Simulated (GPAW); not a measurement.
# Near-edge structure at the Se K edge of Se on a S site in Ta2CS2

Aim: near-edge spectra at the defect, next to it and farther off in Se on a S site in Ta2CS2.

Main program and level: GPAW 26.7.0; X-ray absorption from dipole matrix elements to empty bands, plane-wave PAW PBE, without spin-orbit coupling.

Most raw output is cut from this account.

## (1) Starting point

The cell holds 20 atoms: 8 Ta, 1 Se, 7 S and 4 C. Cell: a = 6.574 Å, b = 6.574 Å, c = 8.824 Å, α = 90.0°, β = 90.0°, γ = 120.0°. It derives from Ta2CS2. Se on a S site, neutral, in a 20-site supercell of Ta2CS2.

Coordinates:

```xyz
20
Lattice="3.2868 -5.6928 0.0000 -6.5735 0.0000 0.0000 0.0000 0.0000 -8.8237" Properties=species:S:1:pos:R:3 pbc="T T T"
Ta   -3.2760   -3.8107   -7.6308
Ta   -0.0170   -3.8008   -7.6266
Ta   -4.9215   -0.9545   -7.6406
Ta   -1.6434   -0.9488   -7.6398
Ta   -1.6434   -4.7440   -1.1839
Ta    1.6434   -4.7440   -1.1839
Ta   -3.2868   -1.8976   -1.1839
Ta    0.0000   -1.8976   -1.1839
Se   -1.6307   -4.7462   -6.0592
S     1.6434   -4.7440   -6.0365
S    -3.2868   -1.8976   -6.0365
S     0.0000   -1.8976   -6.0365
S    -3.2868   -3.7952   -2.7872
S     0.0000   -3.7952   -2.7872
S    -4.9301   -0.9488   -2.7872
S    -1.6434   -0.9488   -2.7872
C     0.0000    0.0000    0.0000
C    -3.2868    0.0000    0.0000
C     1.6434   -2.8464    0.0000
C    -1.6434   -2.8464    0.0000
```

## (2) Relaxation

Bond lengths around the absorber set the edge shape, so the atoms are relaxed before any spectrum.

relax.py reads:

```python
import numpy as np
from ase import Atoms
from ase.parallel import parprint, paropen
from gpaw import GPAW, PW, FermiDirac, Mixer, MixerDif, setup_paths
from ase.optimize import BFGS

atoms = Atoms('Ta8SeS7C4',
    cell=[[3.28676452, -5.69284314, 0],
     [-6.57352904, 0, 0],
     [0, 0, -8.82369465]],
    scaled_positions=[[0.6693929, 0.8330605, 0.8648121],
     [0.6676498, 0.3364097, 0.864329],
     [0.1676602, 0.832513, 0.8659205],
     [0.1666667, 0.3333333, 0.8658251],
     [0.8333333, 0.6666667, 0.1341749],
     [0.8333333, 0.1666667, 0.1341749],
     [0.3333333, 0.6666667, 0.1341749],
     [0.3333333, 0.1666667, 0.1341749],
     [0.8337123, 0.664927, 0.686693],
     [0.8333333, 0.1666667, 0.6841193],
     [0.3333333, 0.6666667, 0.6841193],
     [0.3333333, 0.1666667, 0.6841193],
     [0.6666667, 0.8333333, 0.3158807],
     [0.6666667, 0.3333333, 0.3158807],
     [0.1666667, 0.8333333, 0.3158807],
     [0.1666667, 0.3333333, 0.3158807],
     [0, 0, 0],
     [0, 0.5, 0],
     [0.5, 0, 0],
     [0.5, 0.5, 0]],
    pbc=True)
atoms.calc = GPAW(legacy_gpaw=True, mode=PW(400, force_complex_dtype=True), xc='PBE', setups={},
    kpts={'size': (3, 3, 2), 'gamma': True}, occupations=FermiDirac(0.08),
    charge=0, mixer=Mixer(0.1, 5, 50), maxiter=150,
    convergence={'density': 0.0001, 'eigenstates': 1e-6}, txt='relax.txt')
steps = []
opt = BFGS(atoms, logfile='-')
opt.attach(lambda: steps.append([atoms.get_potential_energy(), float(np.linalg.norm(atoms.get_forces(), axis=1).max())]))
done = opt.run(fmax=0.06, steps=35)
out = dict(done=bool(done), steps=steps, frac=atoms.get_scaled_positions().tolist())
import json
with paropen('out.json', 'w') as f:
    json.dump(out, f)
```

Command:

```sh
$ OMP_NUM_THREADS=1 mpirun -n 4 gpaw python relax.py
```

Elapsed: 10 min, on 4 MPI ranks of AMD EPYC (Zen 3), shared host; peak memory 0.32 GiB.

In 8 steps the energy fell by 466 meV (energies extrapolated to zero smearing) and the largest force to 0.053 eV/Å. Atom 9 (Se; the text counts from 1, the script from 0) is among those that moved most, by 0.20 Å.

## (3) The field without a hole

The ground state comes first: it tells whether the system has a gap, which decides how the excited electron is treated.

scf.py reads:

```python
import numpy as np
from ase import Atoms
from ase.parallel import parprint, paropen
from gpaw import GPAW, PW, FermiDirac, Mixer, MixerDif, setup_paths
from gpaw.test import gen
setup_paths.insert(0, '.')
gen('Se', name='nch1s', xcname='PBE', corehole=(1, 0, 0), write_xml=True)
from gpaw.mpi import world
world.barrier()

atoms = Atoms('Ta8SeS7C4',
    cell=[[3.28676452, -5.69284314, 0],
     [-6.57352904, 0, 0],
     [0, 0, -8.82369465]],
    scaled_positions=[[0.6659381, 0.8344337, 0.8673169],
     [0.6657743, 0.3311255, 0.8673338],
     [0.1692334, 0.8344374, 0.8673796],
     [0.1668919, 0.333337, 0.8672809],
     [0.8335539, 0.6666915, 0.1343158],
     [0.8346034, 0.1672219, 0.1352992],
     [0.3330513, 0.6656242, 0.1352983],
     [0.3329787, 0.1672294, 0.1353035],
     [0.8338798, 0.6666844, 0.6635564],
     [0.8336506, 0.1667121, 0.6827251],
     [0.3337347, 0.6665966, 0.6827219],
     [0.3335432, 0.166711, 0.68274],
     [0.6669298, 0.8333005, 0.3188828],
     [0.6668584, 0.3334944, 0.31887],
     [0.166724, 0.8332828, 0.3188577],
     [0.166786, 0.3333428, 0.3195881],
     [0.0001056, 0.9997602, 0.0004182],
     [0.0001118, 0.5001513, 0.0004269],
     [0.5002284, 0.9999692, 0.0014289],
     [0.5004951, 0.5001317, 0.0004101]],
    pbc=True)
atoms.calc = calc = GPAW(legacy_gpaw=True, mode=PW(400, force_complex_dtype=True), xc='PBE', setups={8: 'nch1s'},
    kpts={'size': (3, 3, 2), 'gamma': True}, occupations=FermiDirac(0.05),
    charge=0, mixer=Mixer(0.1, 5, 50), maxiter=150,
    convergence={'density': 0.0001, 'eigenstates': 1e-6}, txt='scf.txt')
energy = atoms.get_potential_energy() + calc.get_reference_energy()
ef = calc.get_fermi_level()
out = dict(energy=energy, fermi=ef, forces=atoms.get_forces().tolist())
parprint(f'all-electron energy {energy:.4f} eV, Fermi level {ef:.4f} eV')
ev = np.array([[calc.get_eigenvalues(k, s) for k in range(len(calc.get_ibz_k_points()))] for s in range(calc.get_number_of_spins())])
out['homo'], out['lumo'], out['counts'] = ev[ev < ef].max(), ev[ev > ef].min(), sorted(set((ev < ef).sum((0, 2)).tolist()))
out['filled'] = (ev[:, 0] < ef).sum(1).tolist()
import json
with paropen('out.json', 'w') as f:
    json.dump(out, f)
```

Command:

```sh
$ OMP_NUM_THREADS=1 mpirun -n 4 gpaw python scf.py
```

Wall time 2.4 min (4 MPI ranks); peak memory 0.31 GiB.

The mesh shows no gap, so the system is treated as a metal and the core electron is put at the Fermi level (neutral cell).

## (4) Cell without a hole, the energy reference

The photon energy needs a difference of total energies, so the cell and mesh of the coming hole run are first run without a hole.

scf.py, as its differences from that of step 3:

```diff
@@ -36,3 +36,3 @@
 atoms.calc = calc = GPAW(legacy_gpaw=True, mode=PW(400, force_complex_dtype=True), xc='PBE', setups={8: 'nch1s'},
-    kpts={'size': (3, 3, 2), 'gamma': True}, occupations=FermiDirac(0.05),
+    kpts={'size': (3, 3, 2), 'gamma': True}, occupations=FermiDirac(0.1),
     charge=0, mixer=Mixer(0.1, 5, 50), maxiter=150,
```

The job ended after 2.7 min (4 MPI ranks; peak memory 0.31 GiB; 9.1 min of CPU time).

Reference energy: -3539762.975 eV with the cores included.

## (5) Spectrum with XCH, Se atom 9

The holes are 6.6 Å apart. In GPAW the data set carries the hole's charge, so charge=0 means a charged cell and charge=-1 a neutral one. The excited electron is kept in the cell, where it fills the lowest empty states and screens the hole. After the field has converged, empty bands are computed with the density fixed and the dipole matrix elements are summed.

The absorber has 3 Ta at 2.62 Å (pyramidal; the defect atom itself).

xas.py reads:

```python
import numpy as np
from ase import Atoms
from ase.parallel import parprint, paropen
from gpaw import GPAW, PW, FermiDirac, Mixer, MixerDif, setup_paths
from gpaw.test import gen
setup_paths.insert(0, '.')
gen('Se', name='fch1s', xcname='PBE', corehole=(1, 0, 1), write_xml=True)
from gpaw.mpi import world
world.barrier()

atoms = Atoms('Ta8SeS7C4',
    cell=[[3.28676452, -5.69284314, 0],
     [-6.57352904, 0, 0],
     [0, 0, -8.82369465]],
    scaled_positions=[[0.6659381, 0.8344337, 0.8673169],
     [0.6657743, 0.3311255, 0.8673338],
     [0.1692334, 0.8344374, 0.8673796],
     [0.1668919, 0.333337, 0.8672809],
     [0.8335539, 0.6666915, 0.1343158],
     [0.8346034, 0.1672219, 0.1352992],
     [0.3330513, 0.6656242, 0.1352983],
     [0.3329787, 0.1672294, 0.1353035],
     [0.8338798, 0.6666844, 0.6635564],
     [0.8336506, 0.1667121, 0.6827251],
     [0.3337347, 0.6665966, 0.6827219],
     [0.3335432, 0.166711, 0.68274],
     [0.6669298, 0.8333005, 0.3188828],
     [0.6668584, 0.3334944, 0.31887],
     [0.166724, 0.8332828, 0.3188577],
     [0.166786, 0.3333428, 0.3195881],
     [0.0001056, 0.9997602, 0.0004182],
     [0.0001118, 0.5001513, 0.0004269],
     [0.5002284, 0.9999692, 0.0014289],
     [0.5004951, 0.5001317, 0.0004101]],
    pbc=True)
atoms.calc = calc = GPAW(legacy_gpaw=True, mode=PW(400, force_complex_dtype=True), xc='PBE', setups={8: 'fch1s'},
    kpts={'size': (3, 3, 2), 'gamma': True}, occupations=FermiDirac(0.1),
    charge=-1, mixer=Mixer(0.1, 5, 50), maxiter=150,
    convergence={'density': 0.0001, 'eigenstates': 1e-6}, txt='scf.txt')
energy = atoms.get_potential_energy() + calc.get_reference_energy()
ef = calc.get_fermi_level()
out = dict(energy=energy, fermi=ef, forces=atoms.get_forces().tolist())
parprint(f'all-electron energy {energy:.4f} eV, Fermi level {ef:.4f} eV')
ev = np.array([[calc.get_eigenvalues(k, s) for k in range(len(calc.get_ibz_k_points()))] for s in range(calc.get_number_of_spins())])
out['homo'], out['lumo'], out['counts'] = ev[ev < ef].max(), ev[ev > ef].min(), sorted(set((ev < ef).sum((0, 2)).tolist()))
out['filled'] = (ev[:, 0] < ef).sum(1).tolist()

from ase.units import Ha
from gpaw.xas import dipole_matrix_elements
nb = int(calc.get_number_of_electrons() / 2) + 195
top, nb = nb, nb + 8 + nb // 12
nscf = calc.fixed_density(kpts={'size': (3, 3, 2), 'gamma': True}, nbands=nb,
    convergence={'bands': top, 'eigenstates': 5e-3}, maxiter=60, txt='nscf.txt')
cell = atoms.cell.array
ops = [cell.T @ U.T @ np.linalg.inv(cell.T) for U in nscf.wfs.kd.symmetry.op_scc]
E = np.arange(-6, 28, 0.1)
fwhm = np.interp(E, [4, 25], [2.33, 3.5])
Y, X, zero, highest = 0, 0, 1e9, 1e9
for spin in range(nscf.get_number_of_spins()):
    wfs = nscf.wfs
    mine = wfs.bd.get_slice()  # this rank's bands
    A = dipole_matrix_elements(wfs.setups[8])
    eps = np.zeros((wfs.kd.nibzkpts, nb))
    d = np.zeros((3, A.shape[1], wfs.kd.nibzkpts, nb), complex)
    for kpt in wfs.kpt_u:
        if kpt.s == spin and 8 in kpt.P_ani:
            eps[kpt.k, mine] = kpt.eps_n * Ha
            d[:, :, kpt.k, mine] = (kpt.weight * wfs.nspins / 2) ** 0.5 * np.inner(A, kpt.P_ani[8])
    world.sum(eps)
    world.sum(d)
    T = np.einsum('amkn,bmkn->abkn', d, d.conj()).real
    T = sum(np.einsum('ai,ijkn,bj->abkn', R, T, R) for R in ops) / len(ops)
    empty = eps > ef
    zero, highest = min(zero, eps[empty].min()), min(highest, eps[:, top - 1].min())
    lines = [(eps, T, empty)] if spin == 0 else lines + [(eps, T, empty)]
for eps, T, empty in lines:
    f = np.einsum('aakn->akn', T).reshape(3, -1)
    x = eps.ravel() - zero
    w = np.interp(x, E, fwhm) / 2.35482
    g = np.exp(-0.5 * ((E[:, None] - x) / w) ** 2) / (w * (2 * np.pi) ** 0.5)
    Y = Y + (f * empty.ravel()) @ g.T
    X = X + (f * ~empty.ravel()) @ g.T
out.update(E=E.round(2).tolist(), xas=Y.tolist(), xes=X.tolist(), zero=zero, valid=highest - zero, nk=len(eps), nb=nb)
for i in range(0, len(E), 10):
    parprint(f'{E[i]:7.2f}', *(f'{v:10.3e}' for v in Y[:, i]))
import json
with paropen('out.json', 'w') as f:
    json.dump(out, f)
```

Command:

```sh
$ OMP_NUM_THREADS=1 mpirun -n 4 gpaw python xas.py
```

Run time: 6.1 min. Hardware: 4 MPI ranks; peak memory 0.46 GiB.

The Se K spectrum, Se atom 9, excited-electron core hole (neutral cell) (energy from the lowest empty level; intensity scaled to a mean of 1 over the first 20 eV):

| E (eV) | isotropic | ε ∥ x | ε ∥ z |
| --- | --- | --- | --- |
| -2.0 | 0.02 | 0.02 | 0.01 |
| -1.4 | 0.07 | 0.08 | 0.04 |
| -0.8 | 0.19 | 0.22 | 0.14 |
| -0.2 | 0.40 | 0.44 | 0.31 |
| 0.4 | 0.65 | 0.72 | 0.53 |
| 1.0 | 0.92 | 1.01 | 0.73 |
| 1.6 | 1.15 | 1.29 | 0.88 |
| 2.2 | 1.29 | 1.45 | 0.99 |
| 2.8 | 1.27 | 1.36 | 1.08 |
| 3.4 | 1.11 | 1.07 | 1.20 |
| 4.0 | 0.96 | 0.76 | 1.37 |
| 4.6 | 0.92 | 0.60 | 1.56 |
| 5.2 | 0.93 | 0.58 | 1.65 |
| 5.8 | 0.95 | 0.63 | 1.59 |
| 6.4 | 0.95 | 0.72 | 1.43 |
| 7.0 | 0.96 | 0.79 | 1.30 |
| 7.6 | 0.99 | 0.86 | 1.26 |
| 8.2 | 1.06 | 0.94 | 1.29 |
| 8.8 | 1.14 | 1.04 | 1.33 |
| 9.4 | 1.23 | 1.17 | 1.35 |
| 10.0 | 1.32 | 1.31 | 1.32 |
| 10.6 | 1.39 | 1.44 | 1.28 |
| 11.2 | 1.41 | 1.51 | 1.21 |
| 11.8 | 1.37 | 1.49 | 1.13 |
| 12.4 | 1.27 | 1.38 | 1.04 |
| 13.0 | 1.13 | 1.22 | 0.95 |
| 13.6 | 0.98 | 1.04 | 0.86 |
| 14.2 | 0.84 | 0.88 | 0.78 |
| 14.8 | 0.74 | 0.76 | 0.71 |
| 15.4 | 0.68 | 0.70 | 0.65 |
| 16.0 | 0.65 | 0.68 | 0.61 |
| 16.6 | 0.66 | 0.70 | 0.59 |
| 17.2 | 0.69 | 0.74 | 0.60 |
| 17.8 | 0.74 | 0.80 | 0.62 |
| 18.4 | 0.80 | 0.89 | 0.63 |
| 19.0 | 0.87 | 0.98 | 0.66 |
| 19.6 | 0.95 | 1.07 | 0.71 |
| 20.2 | 1.00 | 1.11 | 0.80 |
| 20.8 | 1.04 | 1.09 | 0.92 |
| 21.4 | 1.05 | 1.05 | 1.06 |
| 22.0 | 1.07 | 1.01 | 1.18 |
| 22.6 | 1.10 | 1.01 | 1.27 |
| 23.2 | 1.14 | 1.06 | 1.30 |
| 23.8 | 1.18 | 1.14 | 1.27 |
| 24.4 | 1.21 | 1.21 | 1.22 |
| 25.0 | 1.21 | 1.24 | 1.15 |
| 25.6 | 1.18 | 1.22 | 1.09 |
| 26.2 | 1.12 | 1.16 | 1.05 |
| 26.8 | 1.05 | 1.07 | 1.02 |
| 27.4 | 0.99 | 0.99 | 1.00 |

Main maxima below 27 eV (height): 2.4 eV (1.31), 11.2 eV (1.41) and 24.6 eV (1.22). A K edge sees empty p states; the first features are Se p mixed into the empty d states of the Ta neighbours, and the broad ones above probably into the cations' higher empty bands.

The energy difference (zero at 12693 eV) isn't read as a photon energy: for so heavy an absorber the terms left out (the hole's spin, the functional's error) amount to tens of eV or more.

## (6) Reference energy of the cell

The absorbing element, whose data set is made anew, changes for the next run, so it gets a reference energy of its own.

scf.py, as its differences from that of step 4:

```diff
@@ -6,3 +6,3 @@
 setup_paths.insert(0, '.')
-gen('Se', name='nch1s', xcname='PBE', corehole=(1, 0, 0), write_xml=True)
+gen('S', name='nch1s', xcname='PBE', corehole=(1, 0, 0), write_xml=True)
 from gpaw.mpi import world
@@ -35,3 +35,3 @@
     pbc=True)
-atoms.calc = calc = GPAW(legacy_gpaw=True, mode=PW(400, force_complex_dtype=True), xc='PBE', setups={8: 'nch1s'},
+atoms.calc = calc = GPAW(legacy_gpaw=True, mode=PW(400, force_complex_dtype=True), xc='PBE', setups={9: 'nch1s'},
     kpts={'size': (3, 3, 2), 'gamma': True}, occupations=FermiDirac(0.1),
```

Command:

```sh
$ OMP_NUM_THREADS=1 mpirun -n 4 gpaw python scf.py
```

It took 2.2 min on 4 MPI ranks; peak memory 0.31 GiB; 8.5 min of CPU time.

Reference energy: -3539762.975 eV with the cores included.

## (7) Spectrum with XCH, S atom 10

The holes are 6.6 Å apart. The excited electron is kept in the cell, where it fills the lowest empty states and screens the hole. After the field has converged, empty bands are computed with the density fixed and the dipole matrix elements are summed.

The absorber has 3 Ta at 2.50 Å (pyramidal; 3.3 Å from the defect atom).

xas.py, as its differences from that of step 5:

```diff
@@ -6,3 +6,3 @@
 setup_paths.insert(0, '.')
-gen('Se', name='fch1s', xcname='PBE', corehole=(1, 0, 1), write_xml=True)
+gen('S', name='fch1s', xcname='PBE', corehole=(1, 0, 1), write_xml=True)
 from gpaw.mpi import world
@@ -35,3 +35,3 @@
     pbc=True)
-atoms.calc = calc = GPAW(legacy_gpaw=True, mode=PW(400, force_complex_dtype=True), xc='PBE', setups={8: 'fch1s'},
+atoms.calc = calc = GPAW(legacy_gpaw=True, mode=PW(400, force_complex_dtype=True), xc='PBE', setups={9: 'fch1s'},
     kpts={'size': (3, 3, 2), 'gamma': True}, occupations=FermiDirac(0.1),
@@ -56,3 +56,3 @@
 E = np.arange(-6, 28, 0.1)
-fwhm = np.interp(E, [4, 25], [2.33, 3.5])
+fwhm = np.interp(E, [4, 25], [0.9, 3.5])
 Y, X, zero, highest = 0, 0, 1e9, 1e9
@@ -61,3 +61,3 @@
     mine = wfs.bd.get_slice()  # this rank's bands
-    A = dipole_matrix_elements(wfs.setups[8])
+    A = dipole_matrix_elements(wfs.setups[9])
     eps = np.zeros((wfs.kd.nibzkpts, nb))
@@ -65,5 +65,5 @@
     for kpt in wfs.kpt_u:
-        if kpt.s == spin and 8 in kpt.P_ani:
+        if kpt.s == spin and 9 in kpt.P_ani:
             eps[kpt.k, mine] = kpt.eps_n * Ha
-            d[:, :, kpt.k, mine] = (kpt.weight * wfs.nspins / 2) ** 0.5 * np.inner(A, kpt.P_ani[8])
+            d[:, :, kpt.k, mine] = (kpt.weight * wfs.nspins / 2) ** 0.5 * np.inner(A, kpt.P_ani[9])
     world.sum(eps)
```

Command:

```sh
$ OMP_NUM_THREADS=1 mpirun -n 4 gpaw python xas.py
```

Run time: 6.4 min. Hardware: 4 MPI ranks; peak memory 0.47 GiB; 24 min of CPU time.

The S K spectrum, S atom 10, excited-electron core hole (neutral cell) (energy from the lowest empty level; intensity scaled to a mean of 1 over the first 20 eV):

| E (eV) | isotropic | ε ∥ x | ε ∥ y | ε ∥ z |
| --- | --- | --- | --- | --- |
| -2.0 | 0.00 | 0.00 | 0.00 | 0.00 |
| -1.4 | 0.00 | 0.00 | 0.00 | 0.00 |
| -0.8 | 0.01 | 0.01 | 0.01 | 0.00 |
| -0.2 | 0.20 | 0.29 | 0.24 | 0.07 |
| 0.4 | 0.81 | 0.93 | 0.87 | 0.63 |
| 1.0 | 0.82 | 0.77 | 0.78 | 0.90 |
| 1.6 | 0.90 | 1.02 | 1.01 | 0.66 |
| 2.2 | 1.77 | 2.23 | 2.18 | 0.91 |
| 2.8 | 1.75 | 2.07 | 2.04 | 1.14 |
| 3.4 | 0.80 | 0.80 | 0.79 | 0.81 |
| 4.0 | 0.57 | 0.46 | 0.48 | 0.77 |
| 4.6 | 0.94 | 0.48 | 0.50 | 1.86 |
| 5.2 | 1.16 | 0.64 | 0.65 | 2.19 |
| 5.8 | 1.02 | 0.66 | 0.70 | 1.71 |
| 6.4 | 0.99 | 0.82 | 0.86 | 1.30 |
| 7.0 | 1.00 | 0.89 | 0.93 | 1.18 |
| 7.6 | 1.06 | 0.93 | 0.99 | 1.26 |
| 8.2 | 1.17 | 1.03 | 1.07 | 1.40 |
| 8.8 | 1.24 | 1.21 | 1.19 | 1.32 |
| 9.4 | 1.23 | 1.23 | 1.24 | 1.22 |
| 10.0 | 1.29 | 1.23 | 1.38 | 1.26 |
| 10.6 | 1.43 | 1.39 | 1.63 | 1.27 |
| 11.2 | 1.47 | 1.53 | 1.72 | 1.16 |
| 11.8 | 1.32 | 1.52 | 1.48 | 0.97 |
| 12.4 | 1.13 | 1.40 | 1.16 | 0.84 |
| 13.0 | 0.97 | 1.22 | 0.92 | 0.77 |
| 13.6 | 0.82 | 1.01 | 0.73 | 0.72 |
| 14.2 | 0.69 | 0.81 | 0.60 | 0.68 |
| 14.8 | 0.63 | 0.67 | 0.57 | 0.63 |
| 15.4 | 0.61 | 0.63 | 0.60 | 0.61 |
| 16.0 | 0.64 | 0.64 | 0.65 | 0.61 |
| 16.6 | 0.68 | 0.70 | 0.70 | 0.65 |
| 17.2 | 0.73 | 0.76 | 0.76 | 0.69 |
| 17.8 | 0.78 | 0.81 | 0.82 | 0.71 |
| 18.4 | 0.83 | 0.87 | 0.90 | 0.72 |
| 19.0 | 0.88 | 0.94 | 0.97 | 0.74 |
| 19.6 | 0.93 | 0.99 | 1.02 | 0.79 |
| 20.2 | 0.96 | 0.98 | 1.04 | 0.84 |
| 20.8 | 0.95 | 0.93 | 1.03 | 0.88 |
| 21.4 | 0.93 | 0.86 | 1.01 | 0.90 |
| 22.0 | 0.91 | 0.82 | 1.01 | 0.91 |
| 22.6 | 0.91 | 0.81 | 1.01 | 0.91 |
| 23.2 | 0.92 | 0.83 | 1.02 | 0.91 |
| 23.8 | 0.92 | 0.85 | 1.01 | 0.90 |
| 24.4 | 0.92 | 0.88 | 0.99 | 0.89 |
| 25.0 | 0.92 | 0.89 | 0.95 | 0.91 |
| 25.6 | 0.92 | 0.90 | 0.91 | 0.95 |
| 26.2 | 0.93 | 0.90 | 0.87 | 1.02 |
| 26.8 | 0.96 | 0.92 | 0.85 | 1.10 |
| 27.4 | 1.00 | 0.95 | 0.86 | 1.18 |

Main maxima below 24 eV (height): 0.7 eV (0.94), 2.5 eV (1.93), 5.1 eV (1.17), 11.0 eV (1.48) and 20.3 eV (0.96). A K edge sees empty p states; the first features are S p mixed into the empty d states of the Ta neighbours, and the broad ones above probably into the cations' higher empty bands.

The total-energy difference is 2482.31 eV. One term is added: -16.94 eV, since the hole is spin-paired here and a spin-polarised one costs that much less in the free atom (computed apart). The photon energy is then 2465.37 eV. The functional leaves an error of a few eV in such absolute values.

[end of part 1 of 2]

[Logs are printed without paths, hosts, clocks, repeated set-up lines and the standing remarks that a program may print on its own settings, such as how far it seeks lower states.]

[Hosts, paths, dates, database ids (printed as entryN), source tags and the programs' standing remarks are cut or masked in the printed files.]

[Lists of maxima count a maximum above −3 eV only where it reaches 4 % of the highest in the window and stands out from its surroundings by 2 % of it (1.5 % where it reaches 55 %); shoulders and weaker maxima are passed over, and of the rest the first, up to two pre-edge ones and the few strongest are named.]
